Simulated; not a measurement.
**N_C in C (Fd-3m), charge 0**

One charge state (0) of a substitutional impurity in C (Fd-3m), run in a cell of 216 host atoms with 1 C taken out and 1 N put in.

Method: plane-wave PAW DFT, PBEsol and HSE06; relaxation and single points of a defect supercell.

### Step 1. The starting structure

The cell holds 216 atoms: 215 C and 1 N. Cell: a = 10.636 Å, b = 10.636 Å, c = 10.636 Å, α = 90.0°, β = 90.0°, γ = 90.0°. It derives from C (space group Fd-3m). Nearest the centre at fractional (0.417, 0.417, 0.417): N109 at 0.00 Å, C106 at 1.54 Å, C108 at 1.54 Å, C107 at 1.54 Å, C105 at 1.54 Å, C110 at 2.51 Å, C111 at 2.51 Å, C112 at 2.51 Å.

Known beforehand: the electronic dielectric constant, 5.86, and the static one, 5.86, computed on the host (DFPT, PBEsol).

The cell's shortest repeat is 10.6 Å.

The run is spin-polarised, with the moment locked to 1 μB.

### Step 2. Geometry, PBEsol

Each atom starts 0.05 Å or so off its site in a random direction: a symmetric start keeps its symmetry, and would miss off-centre moves and Jahn–Teller distortions. Forces are taken at one point at (¼, ¼, ¼). The electron count is odd, so at least one spin is unpaired; this run locks the moment at 1 μB.

The input, q0_M1.relax/input.yaml:

```yaml
crystal:
  lattice:
    - [3.5453777, 0.0, 0.0]
    - [0.0, 3.5453777, 0.0]
    - [0.0, 0.0, 3.5453777]
  atoms:
    - { symbol: C, position: [0.0, 0.0, 0.0] }
    - { symbol: C, position: [0.0, 0.5, 0.5] }
    - { symbol: C, position: [0.5, 0.0, 0.5] }
    - { symbol: C, position: [0.5, 0.5, 0.0] }
    - { symbol: C, position: [0.25, 0.25, 0.25] }
    - { symbol: C, position: [0.25, 0.75, 0.75] }
    - { symbol: C, position: [0.75, 0.25, 0.75] }
    - { symbol: C, position: [0.75, 0.75, 0.25] }
  supercell: [3, 3, 3]
  defects: [{ substitution: { at: 108, symbol: "N" } }]
basis:
  ecutwfc: 420
  xc_grid: 2
hamiltonian:
  xc: pbesol
  pseudopotentials: { kind: paw, paw: { folder: soft_1 }, xc_functional: pbe }
kpoints:
  mp_grid: { grid: [1, 1, 1], shift: [0.25, 0.25, 0.25] }
magnetization:
  spin_polarized: true
  initial_magnetization: 1
  spin_locking: { lock_magnetization: hard }
scf:
  occupations: { method: fixed }
  max_iter: 80
output:
  forces: true
  charged_corrections:
    epsilon: 5.86
    static_epsilon: 5.86
    defect_position: [0.416667, 0.416667, 0.416667]
relax:
  f_tol: 0.02
  max_steps: 60
  random_displacement: { amplitude: 0.05, seed: 12 }
checkpoint:
  write: "../q0_M1.relax.run"
  compress: false
  write_wavefunctions: true
  write_every: 100000
```

Run with:

```bash
$ dft run input.yaml --threads 32 --pin off --max-ram 84787MiB --backend cuda --events-out ev --progress --plain --runs-dir out --max-vram 78GiB
```

Numbers of over 12 decimals in the logs are rounded to 6 here.

Output:

```text
[... repeated set-up lines and file paths are left out, and long positions are rounded to six places ...]
Engine: dft, aarch64-unknown-linux-gnu
Pseudopotentials: kind: paw
Pseudopotential: C, paw, valence charge 4, recommended cutoff 420 eV (normal), soft_1/C.paw
Pseudopotential: N, paw, valence charge 5, recommended cutoff 420 eV (normal), soft_1/N.paw
Functional definition: PBEsol
  exchange = pbesol_x
  correlation = pbesol_c
[...]
Crystal: 216 atoms, lattice volume = 1203.237 Å³
Basis set: ecut = 420 eV, 23583 PW (Γ), exchange–correlation on 144×144×144 points (8 copies of the dense FFT grid, shifted against one another)
Bands: 649, of which v1, the nominal top of the filled ones, is band 433 counted from 1 (432 counted from 0)
Symmetry: 1 space group operations
k-points: 1
Non-local potential: C, projectors of the file, l = 0: 2, l = 1: 2, l = 2: 1
Non-local potential: N, projectors of the file, l = 0: 2, l = 1: 2, l = 2: 1
PAW form: soft (Blöchl's): semilocal exchange-correlation on the pseudo side does not see the compensation charge
PAW frozen core: C, regenerated for the run's functional, and the local potential with it (the file was generated under x = pbe(κ = 0.804, μ = 0.219515), c = pbe(β = 0.066725))
PAW frozen core: N, regenerated for the run's functional, and the local potential with it (the file was generated under x = pbe(κ = 0.804, μ = 0.219515), c = pbe(β = 0.066725))
PAW one-centre angular grid: C, 110 points (default); XC on 64 Gauss nodes
PAW one-centre angular grid: N, 110 points (default); XC on 64 Gauss nodes
Initial density: superposition of atomic densities (chi_scale 0.1, normalization cell, long waves kept (reshape's long-wave potential 0.20 eV rms))
Starting moments: Σ|m| = 1 μB on 216 of 216 sites
Initial wavefunctions: pseudopotential atomic-orbital guess
[...]
Functional: x = pbesol(κ = 0.804, μ = 0.123457), c = pbesol(β = 0.046)
SCF iter   1: F=—  HF=-53463.460148 eV  |Δ(HF+E_count)|=         —  Δρ=7.10e-2 (↑7.08e-2 ↓7.10e-2)  dr2=1.79e2  dr2_m=3.29e-3  M=1.000 μB ∫|m|=1.000 μB  Hψ=4368
preconditioner: auto → Resta (q_TF=auto, 2.582 Å⁻¹)  ε∞=4.3  [insulator: Δε(μ)=0.057 eV  Ē_g=17.300 eV  n_scr=364 (ndim 8)  ℏωp=31.5 eV  f_vac=0.000  ε∞_Penn≈4.3]
spin=Collinear: Resta preconditioning applied to the charge; magnetization (m = ρ↑ − ρ↓) channel mixes plain (no charge-response kernel on spin).
SCF iter   2: F=—  HF=-53431.151358 eV  |Δ(HF+E_count)|=    3.23e1  Δρ=5.13e-2 (↑5.11e-2 ↓5.13e-2)  dr2=9.18e1  dr2_m=6.53e-3  M=1.000 μB ∫|m|=1.002 μB  Hψ=2199
[...]
SCF iter   9: F=-53396.072233 eV  HF=-53396.072233 eV  |Δ(HF+E_count)|=   1.92e-6  Δρ=2.86e-6 (↑2.86e-6 ↓2.37e-6)  dr2=2.70e-7  dr2_m=1.60e-8  M=1.000 μB ∫|m|=1.074 μB  Hψ=2246
SCF 1 converged in 9 iterations: F = -53396.072233 eV  dr2 = 2.70e-7
  greatest PAW one-centre occupation: 0.840 electrons in one spin orbital (limit 2), on the N atom at site 108 (counted from 0), in its partial waves of l = 0
relax step   1: F+E_penalty+E_count = -53396.07223311 eV  Δ(F+E_penalty+E_count) = +0.000e0 eV  max|allowed force component| = 3.418e0 eV/Å  Δτ_max = 0.0000 Å  (9 SCF iters, dr2 threshold 1.00e-5 eV, accepted)
[... the SCF cycles and remarks between the steps are left out from here to the last step ...]
relax step   2: F+E_penalty+E_count = -53405.62961768 eV  Δ(F+E_penalty+E_count) = -9.557e0 eV  max|allowed force component| = 1.837e0 eV/Å  Δτ_max = 0.0624 Å  (6 SCF iters, dr2 threshold 1.00e-4 eV, accepted)
relax step   3: F+E_penalty+E_count = -53407.87834988 eV  Δ(F+E_penalty+E_count) = -2.249e0 eV  max|allowed force component| = 1.958e0 eV/Å  Δτ_max = 0.2000 Å  (7 SCF iters, dr2 threshold 1.00e-4 eV, accepted)
relax step   4: F+E_penalty+E_count = -53408.47346758 eV  Δ(F+E_penalty+E_count) = -5.951e-1 eV  max|allowed force component| = 1.069e0 eV/Å  Δτ_max = 0.1213 Å  (6 SCF iters, dr2 threshold 1.00e-4 eV, accepted)
relax step   5: F+E_penalty+E_count = -53408.51488502 eV  Δ(F+E_penalty+E_count) = -4.142e-2 eV  max|allowed force component| = 1.060e-1 eV/Å  Δτ_max = 0.0311 Å  (5 SCF iters, dr2 threshold 1.00e-4 eV, accepted)
relax step   6: F+E_penalty+E_count = -53408.51608468 eV  Δ(F+E_penalty+E_count) = -1.200e-3 eV  max|allowed force component| = 3.845e-2 eV/Å  Δτ_max = 0.0052 Å  (5 SCF iters, dr2 threshold 7.02e-7 eV, accepted)
[...]
SCF iter   1: F=—  HF=-53408.515030 eV  |Δ(HF+E_count)|=         —  Δρ=6.05e-5 (↑6.05e-5 ↓5.43e-5)  dr2=8.07e-5  dr2_m=3.22e-6  M=1.000 μB ∫|m|=1.120 μB  Hψ=2415
[...]
SCF iter   2: F=—  HF=-53408.516211 eV  |Δ(HF+E_count)|=   1.18e-3  Δρ=4.21e-5 (↑4.21e-5 ↓3.75e-5)  dr2=3.51e-5  dr2_m=1.70e-6  M=1.000 μB ∫|m|=1.120 μB  Hψ=1373
SCF iter   3: F=—  HF=-53408.516202 eV  |Δ(HF+E_count)|=   9.09e-6  Δρ=5.47e-6 (↑5.47e-6 ↓4.89e-6)  dr2=6.22e-7  dr2_m=3.70e-8  M=1.000 μB ∫|m|=1.120 μB  Hψ=1751
iter 4 did not close the SCF: its close was put off for a magnetic moment that had not settled (scf_convergence_deferred on its scf_iter line)
SCF iter   4: F=-53408.516202 eV  HF=-53408.516202 eV  |Δ(HF+E_count)|=   9.84e-8  Δρ=1.18e-6 (↑1.11e-6 ↓1.18e-6)  dr2=3.59e-8  dr2_m=1.29e-9  M=1.000 μB ∫|m|=1.120 μB  Hψ=3075
SCF iter   5: F=-53408.516202 eV  HF=-53408.516202 eV  |Δ(HF+E_count)|=   4.08e-9  Δρ=3.04e-7 (↑2.93e-7 ↓3.04e-7)  dr2=3.18e-9  dr2_m=7.96e-11  M=1.000 μB ∫|m|=1.120 μB  Hψ=3058
SCF 7 converged in 5 iterations: F = -53408.516202 eV  dr2 = 3.18e-9
relax step   7: F+E_penalty+E_count = -53408.51620220 eV  Δ(F+E_penalty+E_count) = -1.175e-4 eV  max|allowed force component| = 8.697e-3 eV/Å  Δτ_max = 0.0019 Å  (5 SCF iters, accepted)
[...]
NSCF: frozen V_eff on 1 k-points
the band table was solved once a step of the walk had ended and its energy, with any forces and stress, was formed, with the checks that follow a solve (7258 applications of the Hamiltonian). They found nothing against the state; [...]
SCF converged after 5 iterations
Magnetization: 1.0000 μB (433.0000 up, 432.0000 down)
Absolute magnetization: 1.1208 μB (∫|ρ↑−ρ↓|, with the PAW one-centre terms)
Spin contamination: 0.0024 ħ² per cell (⟨S²⟩ above its minimum at these occupations)
Per-site moments (μB) at R_I (Å): [(2.8016394788065504e-5, 0.632466), (6.0057184257841045e-5, 0.633033), (5.806605288060777e-6, 0.632626), [... 6 left out ...]
Free energy (F): -53408.516202 eV
Harris-Foulkes:  -53408.516202 eV  (|F-HF|=1.08e-9)
Internal energy: -53408.516202 eV  (E = F + TS)
E sigma→0 (E₀):  -53408.516202 eV
Fermi energy:    16.172499 (↑ 16.172499, ↓ 13.361010) eV
--- Per-component energies (eV) ---
  E_band       = 3909.498209
  E_kinetic    = 19532.730633
  E_local      = -11801.893676  (includes V_loc(G=0)·N_el)
  E_nonlocal   = 4986.995729
  E_hartree    = 2817.801170
  E_xc         = -10279.447794
  E_vxc        = -12738.332530  (∫ρ·V_xc dr)
  E_paw        = -20785.226740  (= ΣΔE_a)
  E_vpaw       = -1705.609318  (= ΣTr[D̂ρ^β])
  E_aug_tail   = 0.005312  (compensation charges beyond the density's cutoff)
  E_ewald      = -37884.045540
  E_core_change = 4.564703  (= ΣΔE_core)
  E_smearing   = -0.000000  (= −TS)
  E_closure    = 0.000000  (closes the sum)
  Σ components = -53408.516202   (vs F -53408.516202, Δ=0.00e0)
--- Forces (eV/Å), atoms counted from 1 ---
  atom   1  C     -0.00032397    -0.00015049    -0.00018290
  atom   2  C     -0.00050428    -0.00019902    -0.00077213
  [... 4 atoms left out ...]
  [... 210 more lines of this table ...]
  max |Σ_I F_I| component: 1.59e-5 eV/Å
--- Band table (eV) ---
  k-point 0 ↑: bands = ["-8.1040", "-7.7039", "-7.4194", "-7.4130", "-7.1133", "-6.9028", "-6.8978", "-6.6365", "-6.4023", "-6.3892", [... rest cut ...]
  k-point 0 ↓: bands = ["-8.0619", "-7.6714", "-7.4176", "-7.4049", "-7.0944", "-6.9008", "-6.8895", "-6.6178", "-6.3979", "-6.3873", [... rest cut ...]
--- Relaxed structure (7 steps of the walk, 7 accepted, 0 SCFs on fresh bases) ---
  F+E_penalty+E_count = -53408.51620220 eV   max|allowed force component| = 8.697e-3 eV/Å
  atoms:
    - { symbol: C, position: [4.516192585694182e-5, 0.000110, -0.000318] }
    - { symbol: C, position: [-1.4552001739272642e-5, 0.166834, 0.166382] }
    [... 4 atoms left out ...]
  [... 210 more lines of this table ...]
```

It took 13 s on 1 × NVIDIA GB200 with 32 threads of Arm Neoverse V2, shared host; peak memory 2.7 GiB.

The steps of the relaxation:

```csv
step,energy less that of the first step (eV),largest force component (eV/Å)
1,0.0000,3.4183
2,-9.5574,1.8372
3,-11.8061,1.9581
4,-12.4012,1.0694
5,-12.4427,0.1060
6,-12.4439,0.0385
7,-12.4440,0.0087
```

The atoms that moved most (Å, from the sites as typed, ahead of the random displacement, the mean shift of all atoms taken out):

```csv
atom,dx,dy,dz,length
C107,0.140,-0.142,0.139,0.243
N109,-0.128,0.130,-0.128,0.223
C108,-0.044,0.020,-0.019,0.052
C106,-0.019,0.020,-0.044,0.052
C105,-0.019,0.044,-0.019,0.052
C88,0.020,-0.020,0.025,0.038
C86,0.025,-0.020,0.020,0.038
C111,0.019,-0.025,0.019,0.037
```

The largest force component ends at 0.0087 eV/Å, within the tolerance of 0.02 eV/Å. The energy fell by 12.44 eV, counted from the randomly displaced start.

Neighbours of N109 at the end:

```csv
atom,distance (Å)
C108,1.466
C106,1.466
C105,1.468
C107,2.001
C102,2.361
C40,2.361
C31,2.362
C112,2.494
C110,2.494
C103,2.495
C39,2.495
C16,2.496
C78,2.496
```

### Step 3. Levels and charges at this geometry

The relaxed structure is kept and the sampling changed to a 2×2×2 shifted mesh. This run also reports how far each state near the gap is spread, and the spin density at the nuclei.

The sampling is now a 2×2×2 shifted mesh.

The input, q0_M1.semi/input.yaml:

```yaml
crystal:
  checkpoint: "../q0_M1.relax.run"
  host: checkpoint
basis:
  ecutwfc: 420
  xc_grid: 2
hamiltonian:
  xc: pbesol
  pseudopotentials: { kind: paw, paw: { folder: soft_1 }, xc_functional: pbe }
kpoints:
  mp_grid: { grid: [2, 2, 2], shift: [0.5, 0.5, 0.5] }
magnetization:
  spin_polarized: true
  initial_magnetization: 1
  spin_locking: { lock_magnetization: hard }
scf:
  occupations: { method: fixed }
  max_iter: 80
output:
  forces: true
  charged_corrections:
    epsilon: 5.86
    static_epsilon: 5.86
    defect_position: [0.416667, 0.416667, 0.416667]
  eigenvalues: true
  eigenstates: { localisation: true }
  efg: {}
checkpoint:
  read: "../q0_M1.relax.run"
  write: "../q0_M1.semi.run"
  compress: false
  write_wavefunctions: false
  write_every: 100000
```

Output:

```text
[...]
crystal.checkpoint: the structure is that of <dir>, a `relax` run, at its step 7: its result, under pbesol at a charge of 0 e; 216 atoms read, 0 with a starting moment; crystal.structure_sha256 for this input is
[...]
device memory: the entry about to start is reckoned to put 40.7 GiB on a device that reports 182.5 GiB free (of which the cap on the GPU budget leaves the run 78.0 GiB)
GPU FFT provider: cuFFT
GPU libraries: cuBLAS 13.8.1, cuFFT 12.4.0, cuSOLVER 12.3.2
GPU matrix products: emulated (plane waves: as basis.precision tells), large ones in fixed point in workspaces of 1.00 GiB
Crystal: 216 atoms, lattice volume = 1203.237 Å³
Basis set: ecut = 420 eV, 23583 PW (Γ), exchange–correlation on 144×144×144 points (8 copies of the dense FFT grid, shifted against one another)
Bands: 649, of which v1, the nominal top of the filled ones, is band 433 counted from 1 (432 counted from 0)
Symmetry: 1 space group operations
[...]
k-points: 4 of 8 (time reversal used)
[...]
Starting moments: Σ|m| = 1 μB on 216 of 216 sites; this step starts from the density that it was given
[...]
GPU buffer pool allocated for 373248 grid points (all kernels)
GPU transforms: local potential and band sums: pruned to the plane-wave sphere, on 72×72×72
[...]
iter 1 solved again at ethr=1.58e-7 eV; its pass at ethr=3.10e-3 eV (dr2=1.37e-3 eV) is discarded
[...]
SCF iter   5: F=-53408.508411 eV  HF=-53408.508411 eV  |Δ(HF+E_count)|=   1.22e-7  Δρ=1.30e-6 (↑1.30e-6 ↓1.27e-6)  dr2=5.82e-8  dr2_m=7.60e-10  M=1.000 μB ∫|m|=1.118 μB  Hψ=30556
SCF 1 converged in 5 iterations: F = -53408.508411 eV  dr2 = 5.82e-8
[...]
SCF converged after 5 iterations
Magnetization: 1.0000 μB (433.0000 up, 432.0000 down)
Absolute magnetization: 1.1189 μB (∫|ρ↑−ρ↓|, with the PAW one-centre terms)
[...]
Per-site moments (μB) at R_I (Å): [(2.3346827607779295e-5, 0.632466), (3.534626806425828e-5, 0.633033), (-6.844409071890016e-6, 0.632626), [... 6 left out ...]
Free energy (F): -53408.508411 eV
[...]
Internal energy: -53408.508411 eV  (E = F + TS)
E sigma→0 (E₀):  -53408.508411 eV
Fermi energy:    16.217991 (↑ 16.217991, ↓ 13.363131) eV
[...]
--- Forces (eV/Å), atoms counted from 1 ---
  atom   1  C      0.00750264     0.00744120     0.00764352
  atom   2  C      0.00765035     0.00800389     0.00760427
  [... 4 atoms left out ...]
  [... 210 more lines of this table ...]
  max |Σ_I F_I| component: 2.86e-5 eV/Å
--- PAW observables at the nuclei: V_zz in 10²¹ V/m², potentials from the cell's mean, atoms counted from 1 ---
  [...]
--- Band table (eV; the first three rows and the last of 8) ---
[...]
```

Elapsed: 11 s, on 1 × NVIDIA GB200 with 32 threads; peak memory 2.8 GiB; 3.1 min of CPU time.

The column dr2 measures how far the density is from self-consistency, as an energy; F and HF (Harris–Foulkes) agree once it is small.

Under PBEsol at a 2×2×2 shifted mesh the largest force component on this structure is 0.05 eV/Å.

States next to the filling edge at the first k-point, on the run's own zero (eigenstates.tsv). The participation number counts the atoms that a state is spread over, of 216; bands count from 0.

```csv
spin,band,energy (eV),occupation,participation,largest share on,share
down,426,12.703,1.00,166.5,C191,0.01
down,427,12.714,1.00,184.3,C21,0.01
down,428,12.738,1.00,184.6,C157,0.01
down,429,12.838,1.00,122.4,N109,0.05
down,430,13.288,1.00,212.8,C96,0.01
down,431,13.361,1.00,172.4,N109,0.03
down,432,17.104,0.00,6.7,C107,0.35
down,433,18.127,0.00,183.8,N109,0.02
down,434,18.179,0.00,209.3,C105,0.01
down,435,18.201,0.00,202.7,C31,0.01
down,436,18.295,0.00,178.9,C53,0.01
up,427,12.711,1.00,185.3,C21,0.01
up,428,12.735,1.00,184.7,C157,0.01
up,429,12.794,1.00,154.9,N109,0.03
up,430,13.284,1.00,212.7,C96,0.01
up,431,13.334,1.00,199.8,N109,0.02
up,432,16.177,1.00,4.9,C107,0.40
up,433,18.109,0.00,171.5,N109,0.02
up,434,18.176,0.00,209.6,C105,0.01
up,435,18.192,0.00,203.9,C31,0.01
up,436,18.287,0.00,183.7,C129,0.01
up,437,18.314,0.00,194.2,C28,0.01
```

Under PBEsol at the first k-point of a 2×2×2 shifted mesh, the highest filled state is spin up, spread over 5 of 216 atoms, and the lowest empty one, 0.93 eV above it, is spin down, spread over 7 of 216 atoms.

The largest moments in the atoms' spheres: C107 0.27, N109 0.14, C154 0.01, C92 0.01, C185 0.01, C111 -0.01 μB.

Contact couplings A = (2/3) μ0 ge μB gN μN ρs / (2S h), for each element's most abundant magnetic isotope:

```csv
atom,isotope,distance from the centre (Å),contact spin density (e/Å³),A (MHz)
C107,13C,1.78,0.930,154.9
N109,14N,0.23,1.74,83.4
C154,13C,3.90,0.189,31.4
C92,13C,3.90,0.189,31.4
C185,13C,3.89,0.185,30.9
C88,13C,2.53,-0.102,-17.0
C86,13C,2.53,-0.102,-17.0
C111,13C,2.53,-0.101,-16.9
C157,13C,5.03,0.0767,12.8
C93,13C,5.03,0.0766,12.8
```

### Step 4. Relaxation, HSE06

A change of functional changes the forces, most of all where a carrier localises, so the structure is relaxed again under HSE06.

The sampling is now the zone centre alone.

The input, q0_M1.hrelax/input.yaml:

```yaml
crystal:
  checkpoint: "../q0_M1.relax.run"
  host: checkpoint
basis:
  ecutwfc: 420
  xc_grid: 2
hamiltonian:
  xc: hse06
  pseudopotentials: { kind: paw, paw: { folder: soft_1 } }
kpoints:
  mp_grid: { grid: [1, 1, 1] }
magnetization:
  spin_polarized: true
  initial_magnetization: 1
  spin_locking: { lock_magnetization: hard }
scf:
  occupations: { method: fixed }
  max_iter: 80
output:
  forces: true
  charged_corrections:
    epsilon: 5.86
    static_epsilon: 5.86
    defect_position: [0.416667, 0.416667, 0.416667]
relax:
  f_tol: 0.02
  max_steps: 40
  escape_saddle: false
checkpoint:
  read: "../q0_M1.relax.run"
  write: "../q0_M1.hrelax.run"
  compress: false
  write_wavefunctions: true
  write_every: 100000
```

Output:

```text
[...]
Warning: checkpoint.read: hamiltonian.xc differs: saved pbesol, current hse06; the SCF iterates under this deck's functional from the saved state
[...]
exact exchange: scf.exx.singularity resolves to wigner_seitz, which cuts the screened interaction at the faces of the exchange supercell's Wigner-Seitz cell, so that each pair interacts once, at the shortest of its separations (the periodic images that this [...]
[...]
davidson cushion auto → on  (no smearing: the cushion is to keep the highest requested band from converging to the state above it; pin scf.eigensolver.cushion to override)
[...]
Crystal: 216 atoms, lattice volume = 1203.237 Å³
Basis set: ecut = 420 eV, 23583 PW (Γ), exchange–correlation on 144×144×144 points (8 copies of the dense FFT grid, shifted against one another)
Bands: 649, of which v1, the nominal top of the filled ones, is band 433 counted from 1 (432 counted from 0)
[...]
Free energy (F): -54318.264335 eV
[...]
Internal energy: -54318.264335 eV  (E = F + TS)
E sigma→0 (E₀):  -54318.264335 eV
Fermi energy:    15.319504 (↑ 15.319504, ↓ 13.105271) eV
[...]
--- Forces (eV/Å), atoms counted from 1 ---
  atom   1  C      0.00026068     0.00012533     0.00026777
  atom   2  C      0.00013603     0.00100457     0.00042067
  [... 4 atoms left out ...]
  [... 210 more lines of this table ...]
  max |Σ_I F_I| component: 2.28e-5 eV/Å
--- Band table (eV) ---
[...]
guard bands above this table: 59 of the run's 649 bands. The solve was not asked for them (output.publish_guard_bands: true or output.eigenvalues: true publishes all)
--- Relaxed structure (3 steps of the walk, 3 accepted, 0 SCFs on fresh bases) ---
  F+E_penalty+E_count = -54318.26433514 eV   max|allowed force component| = 1.408e-2 eV/Å
  atoms:
    - { symbol: C, position: [5.1963775078454066e-5, 0.000125, -0.000310] }
    - { symbol: C, position: [-1.074522311557679e-5, 0.166856, 0.166394] }
    [... 4 atoms left out ...]
  [... 210 more lines of this table ...]
[key lines of the parts left out:]
Magnetization: 1.0000 μB (433.0000 up, 432.0000 down)
```

It took 28 s on 1 × NVIDIA GB200 with 32 threads; peak memory 3 GiB; 2 min of CPU time.

Step by step:

```csv
step,energy less that of the first step (eV),largest force component (eV/Å)
1,0.0000,0.2052
2,-0.0037,0.0701
3,-0.0042,0.0141
```

The atoms that moved most (Å):

```csv
atom,dx,dy,dz,length
C107,0.008,-0.006,0.009,0.013
N109,-0.005,0.003,-0.005,0.008
```

The largest force component ends at 0.0141 eV/Å, within the tolerance of 0.02 eV/Å. The energy fell by 0.00 eV.

Neighbours of N109 at the end:

```csv
atom,distance (Å)
C108,1.463
C106,1.463
C105,1.463
C107,2.022
C102,2.357
C40,2.357
C31,2.357
C112,2.494
C110,2.494
C103,2.494
C78,2.495
C39,2.495
C16,2.495
```

(Continued in part 2 of 2.)

[Logs are printed without paths, hosts, clocks, repeated set-up lines and the standing remarks that a program may print on its own settings, such as how far it seeks lower states.]

[Hosts, paths, dates, database ids (printed as entryN), source tags and the programs' standing remarks are cut or masked in the printed files.]

[A defect's name tells the site on which it was built; relaxed atoms can leave that site.]

[For some hosts the program warned that the k-mesh of the response run may be too coarse for force constants and the static dielectric constant; such warnings are not shown here.]
